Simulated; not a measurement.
# vanadium_Li1 in Li3VO4 (Pmn2_1), charge 0

One charge state (0) of a antisite in Li3VO4 (Pmn2_1), run in a cell of 64 host atoms with 1 Li taken out and 1 V put in.

Calculated with an electronic-structure code; plane-wave PAW DFT, PBEsol and r2SCAN; relaxation and single points of a defect supercell.

### Step 1. The structure

The cell holds 64 atoms: 23 Li, 9 V and 32 O. Cell: a = 9.648 Å, b = 9.648 Å, c = 9.648 Å, α = 98.7°, β = 111.7°, γ = 118.7°. It derives from Li3VO4 (space group Pmn2_1). Nearest the centre at fractional (0.421, 0.629, 0.540): V10 at 0.00 Å, O38 at 1.94 Å, O52 at 1.96 Å, O54 at 1.96 Å, O41 at 1.98 Å, O44 at 2.96 Å, V27 at 3.02 Å, Li17 at 3.04 Å.

Known beforehand: the electronic dielectric constant, (3.25, 3.13, 3.33), and the static one, (6.65, 6.29, 7.70), from a response run on this crystal (DFPT, PBEsol) at that run's own cell.

The cell's shortest repeat is 9.6 Å.

The total moment is held at 2 μB.

### Step 2. Relaxation, PBEsol

Each atom starts 0.05 Å or so off its site in a random direction. Forces are taken at one point at (¼, ¼, ¼). The moment is locked at 2 μB to get this spin state; other moments, where tried, are runs of their own.

q0_M2.relax/input.yaml reads:

```yaml
crystal:
  lattice:
    - [-6.28601216, 5.41796067, 4.92165736]
    - [6.28601216, -5.41796067, 4.92165736]
    - [6.28601216, 5.41796067, -4.92165736]
  atoms:
    - { symbol: Li, position: [0.33914451, 0.12883353, 0.45779915] }
    - { symbol: Li, position: [0.33914451, 0.62883353, 0.95779915] }
    - { symbol: Li, position: [0.83914451, 0.12883353, 0.95779915] }
    - { symbol: Li, position: [0.83914451, 0.62883353, 0.45779915] }
    - { symbol: Li, position: [0.42103438, 0.38134536, 0.29220085] }
    - { symbol: Li, position: [0.42103438, 0.88134536, 0.79220085] }
    - { symbol: Li, position: [0.92103438, 0.38134536, 0.79220085] }
    - { symbol: Li, position: [0.92103438, 0.88134536, 0.29220085] }
    - { symbol: Li, position: [0.42103438, 0.12883353, 0.03968902] }
    - { symbol: Li, position: [0.42103438, 0.62883353, 0.53968902] }
    - { symbol: Li, position: [0.92103438, 0.12883353, 0.53968902] }
    - { symbol: Li, position: [0.92103438, 0.62883353, 0.03968902] }
    - { symbol: Li, position: [0.33914451, 0.38134536, 0.71031098] }
    - { symbol: Li, position: [0.33914451, 0.88134536, 0.21031098] }
    - { symbol: Li, position: [0.83914451, 0.38134536, 0.21031098] }
    - { symbol: Li, position: [0.83914451, 0.88134536, 0.71031098] }
    - { symbol: Li, position: [0.08861835, 0.25533765, 0.33328069] }
    - { symbol: Li, position: [0.08861835, 0.75533765, 0.83328069] }
    - { symbol: Li, position: [0.58861835, 0.25533765, 0.83328069] }
    - { symbol: Li, position: [0.58861835, 0.75533765, 0.33328069] }
    - { symbol: Li, position: [0.17205696, 0.25533765, 0.91671931] }
    - { symbol: Li, position: [0.17205696, 0.75533765, 0.41671931] }
    - { symbol: Li, position: [0.67205696, 0.25533765, 0.41671931] }
    - { symbol: Li, position: [0.67205696, 0.75533765, 0.91671931] }
    - { symbol: V, position: [0.08546854, 0.00052658, 0.08494196] }
    - { symbol: V, position: [0.08546854, 0.50052658, 0.58494196] }
    - { symbol: V, position: [0.58546854, 0.00052658, 0.58494196] }
    - { symbol: V, position: [0.58546854, 0.50052658, 0.08494196] }
    - { symbol: V, position: [0.16558462, 0.00052658, 0.66505804] }
    - { symbol: V, position: [0.16558462, 0.50052658, 0.16505804] }
    - { symbol: V, position: [0.66558462, 0.00052658, 0.16505804] }
    - { symbol: V, position: [0.66558462, 0.50052658, 0.66505804] }
    - { symbol: O, position: [0.21519257, 0.1676592, 0.27234663] }
    - { symbol: O, position: [0.21519257, 0.6676592, 0.77234663] }
    - { symbol: O, position: [0.71519257, 0.1676592, 0.77234663] }
    - { symbol: O, position: [0.71519257, 0.6676592, 0.27234663] }
    - { symbol: O, position: [0.41314872, 0.32682811, 0.08632061] }
    - { symbol: O, position: [0.41314872, 0.82682811, 0.58632061] }
    - { symbol: O, position: [0.91314872, 0.32682811, 0.58632061] }
    - { symbol: O, position: [0.91314872, 0.82682811, 0.08632061] }
    - { symbol: O, position: [0.21519257, 0.44284594, 0.54753337] }
    - { symbol: O, position: [0.21519257, 0.94284594, 0.04753337] }
    - { symbol: O, position: [0.71519257, 0.44284594, 0.04753337] }
    - { symbol: O, position: [0.71519257, 0.94284594, 0.54753337] }
    - { symbol: O, position: [0.14531257, 0.44284594, 0.97765337] }
    - { symbol: O, position: [0.14531257, 0.94284594, 0.47765337] }
    - { symbol: O, position: [0.64531257, 0.44284594, 0.47765337] }
    - { symbol: O, position: [0.64531257, 0.94284594, 0.97765337] }
    - { symbol: O, position: [0.14531257, 0.1676592, 0.70246663] }
    - { symbol: O, position: [0.14531257, 0.6676592, 0.20246663] }
    - { symbol: O, position: [0.64531257, 0.1676592, 0.20246663] }
    - { symbol: O, position: [0.64531257, 0.6676592, 0.70246663] }
    - { symbol: O, position: [0.37002561, 0.05452162, 0.81550399] }
    - { symbol: O, position: [0.37002561, 0.55452162, 0.31550399] }
    - { symbol: O, position: [0.87002561, 0.05452162, 0.31550399] }
    - { symbol: O, position: [0.87002561, 0.55452162, 0.81550399] }
    - { symbol: O, position: [0.48901763, 0.05452162, 0.43449601] }
    - { symbol: O, position: [0.48901763, 0.55452162, 0.93449601] }
    - { symbol: O, position: [0.98901763, 0.05452162, 0.93449601] }
    - { symbol: O, position: [0.98901763, 0.55452162, 0.43449601] }
    - { symbol: O, position: [0.49050749, 0.32682811, 0.66367939] }
    - { symbol: O, position: [0.49050749, 0.82682811, 0.16367939] }
    - { symbol: O, position: [0.99050749, 0.32682811, 0.16367939] }
    - { symbol: O, position: [0.99050749, 0.82682811, 0.66367939] }
  supercell: [1, 1, 1]
  defects: [{ substitution: { at: 9, symbol: V } }]
basis:
  ecutwfc: 420
  xc_grid: 2
hamiltonian:
  xc: pbesol
kpoints:
  mp_grid: { grid: [1, 1, 1], shift: [0.25, 0.25, 0.25] }
magnetization:
  spin_polarized: true
  initial_magnetization: 2
  spin_locking: { lock_magnetization: hard }
scf:
  occupations: { method: fixed }
  max_iter: 100
output:
  forces: true
  charged_corrections: { epsilon: [3.25, 3.13, 3.33], static_epsilon: [6.65, 6.29, 7.7] }
relax:
  f_tol: 0.02
  max_steps: 80
  random_displacement: { amplitude: 0.05, seed: 3954 }
checkpoint:
  write: "../q0_M2.relax.run"
  compress: false
  write_wavefunctions: true
  write_every: 100000
```

The run is started by

```
$ dft run input.yaml --threads 4 --pin off --max-ram 7536MiB --backend cpu --events-out ev --progress --plain --runs-dir out
```

Numbers of over 12 decimals in the logs are rounded to 6 here.

The program printed:

```text
[... repeated set-up lines and file paths are left out, and long positions are rounded to six places ...]
Engine: dft, aarch64-unknown-linux-gnu
Pseudopotentials: kind: paw
Pseudopotential: Li, paw, valence charge 3, recommended cutoff 420 eV (normal), Li.paw
Pseudopotential: V, paw, valence charge 13, recommended cutoff 420 eV (normal), V.paw
Pseudopotential: O, paw, valence charge 6, recommended cutoff 420 eV (normal), O.paw
Functional definition: PBEsol
  exchange = pbesol_x
  correlation = pbesol_c
Crystal: 64 atoms, lattice volume = 670.475 Å³
Basis set: ecut = 420 eV, 13091 PW (Γ), exchange–correlation on 144×144×144 points (8 copies of the dense FFT grid, shifted against one another)
Bands: 254, of which v1, the nominal top of the filled ones, is band 189 counted from 1 (188 counted from 0)
Symmetry: 1 space group operations
k-points: 1
Non-local potential: Li, projectors of the file, l = 0: 3, l = 1: 2, l = 2: 1
Non-local potential: V, projectors of the file, l = 0: 3, l = 1: 2, l = 2: 3, l = 3: 1
Non-local potential: O, projectors of the file, l = 0: 2, l = 1: 2, l = 2: 1
PAW form: soft (Blöchl's): semilocal exchange-correlation on the pseudo side does not see the compensation charge
PAW frozen core: V, regenerated for the run's functional, and the local potential with it (the file was generated under x = pbe(κ = 0.804, μ = 0.219515), c = pbe(β = 0.066725))
PAW frozen core: O, regenerated for the run's functional, and the local potential with it (the file was generated under x = pbe(κ = 0.804, μ = 0.219515), c = pbe(β = 0.066725))
PAW one-centre angular grid: Li, 110 points (default); XC on 64 Gauss nodes
PAW one-centre angular grid: V, 590 points (default); XC on 64 Gauss nodes
PAW one-centre angular grid: O, 110 points (default); XC on 64 Gauss nodes
Initial density: superposition of atomic densities (chi_scale 0.1, normalization cell, long waves kept (reshape's long-wave potential 0.28 eV rms))
Starting moments: Σ|m| = 2 μB on 64 of 64 sites
Initial wavefunctions: pseudopotential atomic-orbital guess
Functional: x = pbesol(κ = 0.804, μ = 0.123457), c = pbesol(β = 0.046)
SCF iter   1: F=—  HF=-48666.280580 eV  |F-HF|=—  |Δ(HF+E_count)|=         —  Δρ=7.07e-2 (↑7.07e-2 ↓5.28e-2)  dr2=1.37e2  dr2_m=1.64e0  M=2.000 μB ∫|m|=2.081 μB  β_m=0.30  ethr=3.10e-3  ⟨swp⟩=4.0  Hψ=1262  notcnv=0  defer=124
preconditioner: auto → Resta (q_TF=auto, 2.480 Å⁻¹)  ε∞=5.3  [insulator: Δε(μ)=0.158 eV  Ē_g=11.187 eV  n_scr=170 (ndim 8)  ℏωp=23.1 eV  f_vac=0.000  ε∞_Penn≈5.3]
spin=Collinear: Resta preconditioning applied to the charge; magnetization (m = ρ↑ − ρ↓) channel mixes plain (no charge-response kernel on spin).
SCF iter   2: F=—  HF=-48656.086825 eV  |F-HF|=—  |Δ(HF+E_count)|=    1.02e1  Δρ=4.97e-2 (↑4.97e-2 ↓3.93e-2)  dr2=8.04e1  dr2_m=7.66e-1  M=2.000 μB ∫|m|=2.042 μB  β_m=0.27  ethr=3.10e-3  ⟨swp⟩=3.5  Hψ=934  notcnv=0  defer=120
SCF iter   3: F=—  HF=-48652.763747 eV  |F-HF|=—  |Δ(HF+E_count)|=    3.32e0  Δρ=3.53e-2 (↑3.53e-2 ↓2.31e-2)  dr2=2.43e1  dr2_m=1.19e0  M=2.000 μB ∫|m|=2.078 μB  β_m=0.26  ethr=3.10e-3  ⟨swp⟩=3.0  Hψ=904  notcnv=0  defer=123
SCF iter   4: F=—  HF=-48650.760721 eV  |F-HF|=—  |Δ(HF+E_count)|=    2.00e0  Δρ=1.95e-2 (↑1.95e-2 ↓1.59e-2)  dr2=6.95e0  dr2_m=5.62e-1  M=2.000 μB ∫|m|=2.105 μB  β_m=0.38  ethr=3.10e-3  ⟨swp⟩=2.0  Hψ=537  notcnv=0  defer=118
SCF iter   5: F=—  HF=-48651.178819 eV  |F-HF|=—  |Δ(HF+E_count)|=   4.18e-1  Δρ=2.37e-2 (↑2.24e-2 ↓2.37e-2)  dr2=1.77e1  dr2_m=4.78e-1  M=2.000 μB ∫|m|=2.275 μB  β_m=0.20  ethr=1.84e-3  ⟨swp⟩=2.0  Hψ=850  notcnv=0  defer=119  recentre
SCF iter   6: F=—  HF=-48650.642149 eV  |F-HF|=—  |Δ(HF+E_count)|=   5.37e-1  Δρ=1.46e-2 (↑1.27e-2 ↓1.46e-2)  dr2=3.96e0  dr2_m=4.57e-1  M=2.000 μB ∫|m|=2.568 μB  β_m=0.27  ethr=1.84e-3  ⟨swp⟩=3.0  Hψ=1217  notcnv=0  defer=114
SCF iter   7: F=—  HF=-48650.740211 eV  |F-HF|=—  |Δ(HF+E_count)|=   9.81e-2  Δρ=1.33e-2 (↑7.94e-3 ↓1.33e-2)  dr2=2.18e0  dr2_m=3.25e-1  M=2.000 μB ∫|m|=3.025 μB  β_m=0.27  ethr=1.05e-3  ⟨swp⟩=3.0  Hψ=1154  notcnv=0  defer=115
SCF iter   8: F=—  HF=-48650.815726 eV  |F-HF|=—  |Δ(HF+E_count)|=   7.55e-2  Δρ=7.23e-3 (↑7.23e-3 ↓6.14e-3)  dr2=7.99e-1  dr2_m=1.36e-1  M=2.000 μB ∫|m|=3.041 μB  β_m=0.27  ethr=5.76e-4  ⟨swp⟩=3.0  Hψ=1145  notcnv=0  defer=113
SCF iter   9: F=—  HF=-48650.838574 eV  |F-HF|=—  |Δ(HF+E_count)|=   2.28e-2  Δρ=1.07e-2 (↑3.97e-3 ↓1.07e-2)  dr2=1.05e0  dr2_m=2.40e-1  M=2.000 μB ∫|m|=3.340 μB  β_m=0.48  ethr=2.11e-4  ⟨swp⟩=3.5  Hψ=613  notcnv=0  defer=122
SCF iter  10: F=—  HF=-48650.889400 eV  |F-HF|=—  |Δ(HF+E_count)|=   5.08e-2  Δρ=5.15e-3 (↑1.74e-3 ↓5.15e-3)  dr2=3.59e-1  dr2_m=3.54e-2  M=2.000 μB ∫|m|=3.417 μB  β_m=0.58  ethr=2.11e-4  ⟨swp⟩=4.0  Hψ=555  notcnv=0  defer=123
SCF iter  11: F=—  HF=-48650.903948 eV  |F-HF|=—  |Δ(HF+E_count)|=   1.45e-2  Δρ=7.29e-3 (↑1.75e-3 ↓7.29e-3)  dr2=4.51e-1  dr2_m=1.02e-1  M=2.000 μB ∫|m|=3.418 μB  β_m=0.67  ethr=9.50e-5  ⟨swp⟩=2.0  Hψ=535  notcnv=0  defer=120
SCF iter  12: F=—  HF=-48650.912992 eV  |F-HF|=—  |Δ(HF+E_count)|=   9.04e-3  Δρ=5.88e-3 (↑1.78e-3 ↓5.88e-3)  dr2=3.82e-1  dr2_m=6.07e-2  M=2.000 μB ∫|m|=3.427 μB  β_m=0.76  ethr=9.50e-5  ⟨swp⟩=3.0  Hψ=585  notcnv=0  defer=126
SCF iter  13: F=—  HF=-48650.930811 eV  |F-HF|=—  |Δ(HF+E_count)|=   1.78e-2  Δρ=6.58e-3 (↑2.80e-3 ↓6.58e-3)  dr2=6.56e-1  dr2_m=6.08e-2  M=2.000 μB ∫|m|=3.483 μB  β_m=0.61  ethr=9.50e-5  ⟨swp⟩=4.0  Hψ=609  notcnv=0  defer=125
SCF iter  14: F=—  HF=-48650.923915 eV  |F-HF|=—  |Δ(HF+E_count)|=   6.90e-3  Δρ=7.34e-3 (↑1.34e-3 ↓7.34e-3)  dr2=6.53e-1  dr2_m=7.26e-2  M=2.000 μB ∫|m|=3.378 μB  β_m=0.41  ethr=9.50e-5  ⟨swp⟩=2.0  Hψ=546  notcnv=0  defer=114
SCF iter  15: F=—  HF=-48650.908097 eV  |F-HF|=—  |Δ(HF+E_count)|=   1.58e-2  Δρ=2.86e-3 (↑6.35e-4 ↓2.86e-3)  dr2=1.03e-1  dr2_m=1.04e-2  M=2.000 μB ∫|m|=3.415 μB  β_m=0.46  ethr=9.50e-5  ⟨swp⟩=3.0  Hψ=407  notcnv=0  defer=125
SCF iter  16: F=—  HF=-48650.905596 eV  |F-HF|=—  |Δ(HF+E_count)|=   2.50e-3  Δρ=1.16e-3 (↑3.01e-4 ↓1.16e-3)  dr2=1.20e-2  dr2_m=1.98e-3  M=2.000 μB ∫|m|=3.425 μB  β_m=0.71  ethr=2.72e-5  ⟨swp⟩=3.0  Hψ=408  notcnv=0  defer=126
SCF iter  17: F=—  HF=-48650.911870 eV  |F-HF|=—  |Δ(HF+E_count)|=   6.27e-3  Δρ=4.35e-3 (↑9.05e-4 ↓4.35e-3)  dr2=2.71e-1  dr2_m=2.34e-2  M=2.000 μB ∫|m|=3.527 μB  β_m=0.44  ethr=3.19e-6  ⟨swp⟩=3.0  Hψ=786  notcnv=0  defer=126  recentre
SCF iter  18: F=—  HF=-48650.905931 eV  |F-HF|=—  |Δ(HF+E_count)|=   5.94e-3  Δρ=1.24e-3 (↑1.62e-4 ↓1.24e-3)  dr2=1.56e-2  dr2_m=2.33e-3  M=2.000 μB ∫|m|=3.436 μB  β_m=0.39  ethr=3.19e-6  ⟨swp⟩=3.0  Hψ=780  notcnv=0  defer=126
[...]
relax step   5: F+E_penalty+E_count = -48652.69757572 eV  Δ(F+E_penalty+E_count) = -6.200e-2 eV  max|allowed force component| = 1.078e0 eV/Å  Δτ_max = 0.1985 Å  (12 SCF iters, dr2 threshold 1.00e-4 eV, accepted)
relax step   6: F+E_penalty+E_count = -48652.88619534 eV  Δ(F+E_penalty+E_count) = -1.886e-1 eV  max|allowed force component| = 5.299e-1 eV/Å  Δτ_max = 0.1060 Å  (10 SCF iters, dr2 threshold 1.00e-4 eV, accepted)
relax step   7: F+E_penalty+E_count = -48652.92944833 eV  Δ(F+E_penalty+E_count) = -4.325e-2 eV  max|allowed force component| = 2.951e-1 eV/Å  Δτ_max = 0.0445 Å  (11 SCF iters, dr2 threshold 6.78e-5 eV, accepted)
relax step   8: F+E_penalty+E_count = -48652.94238304 eV  Δ(F+E_penalty+E_count) = -1.293e-2 eV  max|allowed force component| = 9.052e-2 eV/Å  Δτ_max = 0.0519 Å  (14 SCF iters, dr2 threshold 2.10e-5 eV, accepted)
relax step   9: F+E_penalty+E_count = -48652.94478027 eV  Δ(F+E_penalty+E_count) = -2.397e-3 eV  max|allowed force component| = 8.902e-2 eV/Å  Δτ_max = 0.0129 Å  (14 SCF iters, dr2 threshold 7.71e-7 eV, accepted)
relax step  10: F+E_penalty+E_count = -48652.94575488 eV  Δ(F+E_penalty+E_count) = -9.746e-4 eV  max|allowed force component| = 5.452e-2 eV/Å  Δτ_max = 0.0056 Å  (13 SCF iters, dr2 threshold 7.46e-7 eV, accepted)
relax step  11: F+E_penalty+E_count = -48652.94591982 eV  Δ(F+E_penalty+E_count) = -1.649e-4 eV  max|allowed force component| = 1.391e-2 eV/Å  Δτ_max = 0.0048 Å  (10 SCF iters, dr2 threshold 1.12e-6 eV, accepted)
iter 1 solved again at ethr=5.72e-11 eV; its pass at ethr=3.10e-3 eV (dr2=2.16e-7 eV) is discarded
SCF iter   1: F=—  HF=-48652.945920 eV  |F-HF|=—  |Δ(HF+E_count)|=         —  Δρ=4.39e-6 (↑4.39e-6 ↓3.36e-6)  dr2=2.16e-7  dr2_m=5.10e-8  M=2.000 μB ∫|m|=2.761 μB  β_m=0.30  ethr=5.72e-11  ⟨swp⟩=1.0  Hψ=1156  notcnv=0  defer=106
SCF iter   2: F=—  HF=-48652.945920 eV  |F-HF|=—  |Δ(HF+E_count)|=   1.11e-8  Δρ=5.92e-6 (↑5.92e-6 ↓2.89e-6)  dr2=4.71e-7  dr2_m=6.19e-8  M=2.000 μB ∫|m|=2.761 μB  β_m=0.27  ethr=5.71e-11  ⟨swp⟩=2.0  Hψ=714  notcnv=0  defer=106
SCF iter   3: F=—  HF=-48652.945920 eV  |F-HF|=—  |Δ(HF+E_count)|=  6.40e-10  Δρ=5.81e-6 (↑5.81e-6 ↓2.37e-6)  dr2=3.79e-7  dr2_m=6.81e-8  M=2.000 μB ∫|m|=2.761 μB  β_m=0.23  ethr=5.71e-11  ⟨swp⟩=2.5  Hψ=685  notcnv=0  defer=106
iter 4 did not close the SCF: its close was put off for a magnetic moment that had not settled (scf_convergence_deferred on its scf_iter line)
SCF iter   4: F=-48652.945920 eV  HF=-48652.945920 eV  |F-HF|=9.66e-9  |Δ(HF+E_count)|=  2.18e-10  Δρ=2.27e-6 (↑2.27e-6 ↓2.04e-6)  dr2=2.92e-8  dr2_m=2.29e-8  M=2.000 μB ∫|m|=2.761 μB  β_m=0.26  ethr=2.65e-11  ⟨swp⟩=1.5  Hψ=933  notcnv=0
iter 5 did not close the SCF: its close was put off for a magnetic moment that had not settled (scf_convergence_deferred on its scf_iter line)
SCF iter   5: F=-48652.945920 eV  HF=-48652.945920 eV  |F-HF|=3.16e-9  |Δ(HF+E_count)|=   2.06e-8  Δρ=1.27e-6 (↑1.27e-6 ↓1.07e-6)  dr2=6.85e-9  dr2_m=6.84e-9  M=2.000 μB ∫|m|=2.761 μB  β_m=0.34  ethr=7.72e-12  ⟨swp⟩=1.0  Hψ=1283  notcnv=0
SCF iter   6: F=-48652.945920 eV  HF=-48652.945920 eV  |F-HF|=5.06e-9  |Δ(HF+E_count)|=   3.45e-9  Δρ=9.05e-7 (↑7.09e-7 ↓9.05e-7)  dr2=7.55e-9  dr2_m=2.45e-9  M=2.000 μB ∫|m|=2.760 μB  ethr=1.81e-12  ⟨swp⟩=1.0  Hψ=1283  notcnv=0
SCF 12 converged in 6 iterations: F = -48652.945920 eV  dr2 = 7.55e-9
relax step  12: F+E_penalty+E_count = -48652.94592001 eV  Δ(F+E_penalty+E_count) = -1.842e-7 eV  max|allowed force component| = 1.389e-2 eV/Å  Δτ_max = 0.0000 Å  (6 SCF iters, accepted)
NSCF: frozen V_eff on 1 k-points
the band table was solved once a step of the walk had ended and its energy, with any forces and stress, was formed, with the checks that follow a solve (2035 applications of the Hamiltonian). They found nothing against the state; [...]
SCF converged after 6 iterations
Stability checked in part: among states of this total moment the steps that led to this state did not find it unstable. No probe was made; neither looks for a lower state of another moment (fixed_total_moment; see scf.lower_state_search)
Magnetization: 2.0000 μB (190.0000 up, 188.0000 down)
Absolute magnetization: 2.7683 μB (∫|ρ↑−ρ↓|, with the PAW one-centre terms)
Spin contamination: 0.1259 ħ² per cell (⟨S²⟩ above its minimum at these occupations)
Per-site moments (μB) at R_I (Å): [(0.000270224, 0.800241), (0.000164795, 0.798682), (-0.000319664, 0.791723), [... 61 left out ...]
Free energy (F): -48652.945920 eV
Harris-Foulkes:  -48652.945920 eV  (|F-HF|=5.06e-9)
Internal energy: -48652.945920 eV  (E = F + TS)
E sigma→0 (E₀):  -48652.945920 eV
Fermi energy:    7.097804 (↑ 7.097804, ↓ 6.805611) eV
--- Per-component energies (eV) ---
  E_band       = -5003.078566
  E_kinetic    = 9146.565351
  E_local      = -30528.698615  (includes V_loc(G=0)·N_el)
  E_nonlocal   = 356.576746
  E_hartree    = 11991.932149
  E_xc         = -3749.901874
  E_vxc        = -4803.270086  (∫ρ·V_xc dr)
  E_paw        = -15086.061145  (= ΣΔE_a)
  E_vpaw       = -3158.198048  (= ΣTr[D̂ρ^β])
  E_aug_tail   = 0.081542  (compensation charges beyond the density's cutoff)
  E_ewald      = -20785.916400
  E_core_change = 2.476325  (= ΣΔE_core)
  E_smearing   = -0.000000  (= −TS)
  E_closure    = 0.000000  (closes the sum)
  Σ components = -48652.945920   (vs F -48652.945920, Δ=0.00e0)
--- Forces (eV/Å), atoms counted from 1 ---
  atom   1  Li    -0.00167845     0.00067645    -0.00080022
  atom   2  Li     0.00038789    -0.00256081    -0.00038135
  [... 7 atoms left out ...]
  atom  10  V      0.00514614     0.00005692     0.00036542
  [... 5 atoms left out ...]
  atom  16  Li     0.00157144     0.00204915     0.00096393
  atom  17  Li    -0.00036483     0.00049359    -0.00168977
  [... 2 atoms left out ...]
  atom  20  Li     0.00263916    -0.00178175    -0.00198176
  [... 6 atoms left out ...]
  atom  27  V     -0.00426895     0.00215415    -0.00044105
  [... 10 atoms left out ...]
  atom  38  O     -0.00209777     0.00113844     0.00314641
  [... 2 atoms left out ...]
  atom  41  O     -0.00802087     0.00735422    -0.00203471
  [... 2 atoms left out ...]
  atom  44  O      0.00460042    -0.00071116     0.00027134
  [... 7 atoms left out ...]
  atom  52  O      0.00614931     0.00251853     0.00463612
  [... 1 atom left out ...]
  atom  54  O     -0.00160480    -0.00325604     0.00316737
  [... 10 atoms left out ...]
  max |Σ_I F_I| component: 3.57e-5 eV/Å
--- Band table (eV) ---
  k-point 0 ↑: bands = ["-59.4508", "-59.4392", "-59.4325", "-59.4293", [... 246 left out ...] "13.9081", "13.9239", "13.9349", "14.0094"]
  k-point 0 ↓: bands = ["-59.4363", "-59.4268", "-59.4263", "-59.4140", [... 246 left out ...] "13.9247", "13.9414", "13.9567", "14.0319"]
--- Relaxed structure (12 steps of the walk, 12 accepted, 0 SCFs on fresh bases) ---
  F+E_penalty+E_count = -48652.94592001 eV   max|allowed force component| = 1.389e-2 eV/Å
  atoms:
    - { symbol: Li, position: [0.343146, 0.128891, 0.457789] }
    - { symbol: Li, position: [0.336039, 0.626608, 0.957067] }
    [... 7 atoms left out ...]
    - { symbol: V, position: [0.472430, 0.691528, 0.542358] }
    [... 5 atoms left out ...]
    - { symbol: Li, position: [0.852625, 0.885513, 0.718184] }
    - { symbol: Li, position: [0.093519, 0.260195, 0.337785] }
    [... 2 atoms left out ...]
    - { symbol: Li, position: [0.591965, 0.752692, 0.322641] }
    [... 6 atoms left out ...]
    - { symbol: V, position: [0.575811, -0.005530, 0.584082] }
    [... 10 atoms left out ...]
    - { symbol: O, position: [0.383785, 0.817038, 0.588415] }
    [... 2 atoms left out ...]
    - { symbol: O, position: [0.246505, 0.478289, 0.548335] }
    [... 2 atoms left out ...]
    - { symbol: O, position: [0.687215, 0.895428, 0.541693] }
    [... 7 atoms left out ...]
    - { symbol: O, position: [0.640996, 0.672672, 0.703735] }
    [... 1 atom left out ...]
    - { symbol: O, position: [0.377120, 0.559810, 0.321876] }
    [... 10 atoms left out ...]
```

The job ended after 4.2 min (4 threads of Arm Neoverse V2, shared host; peak memory 2.2 GiB; 16 min of CPU time).

[end of part 1 of 2]

[Logs are printed without paths, hosts, clocks, repeated set-up lines and the standing remarks that a program may print on its own settings, such as how far it seeks lower states.]

[Hosts, paths, dates, database ids (printed as entryN), source tags and the programs' standing remarks are cut or masked in the printed files.]

[A defect's name tells the site on which it was built; relaxed atoms can leave that site.]

[For some hosts the program warned that the k-mesh of the response run may be too coarse for force constants and the static dielectric constant; such warnings are not shown here.]
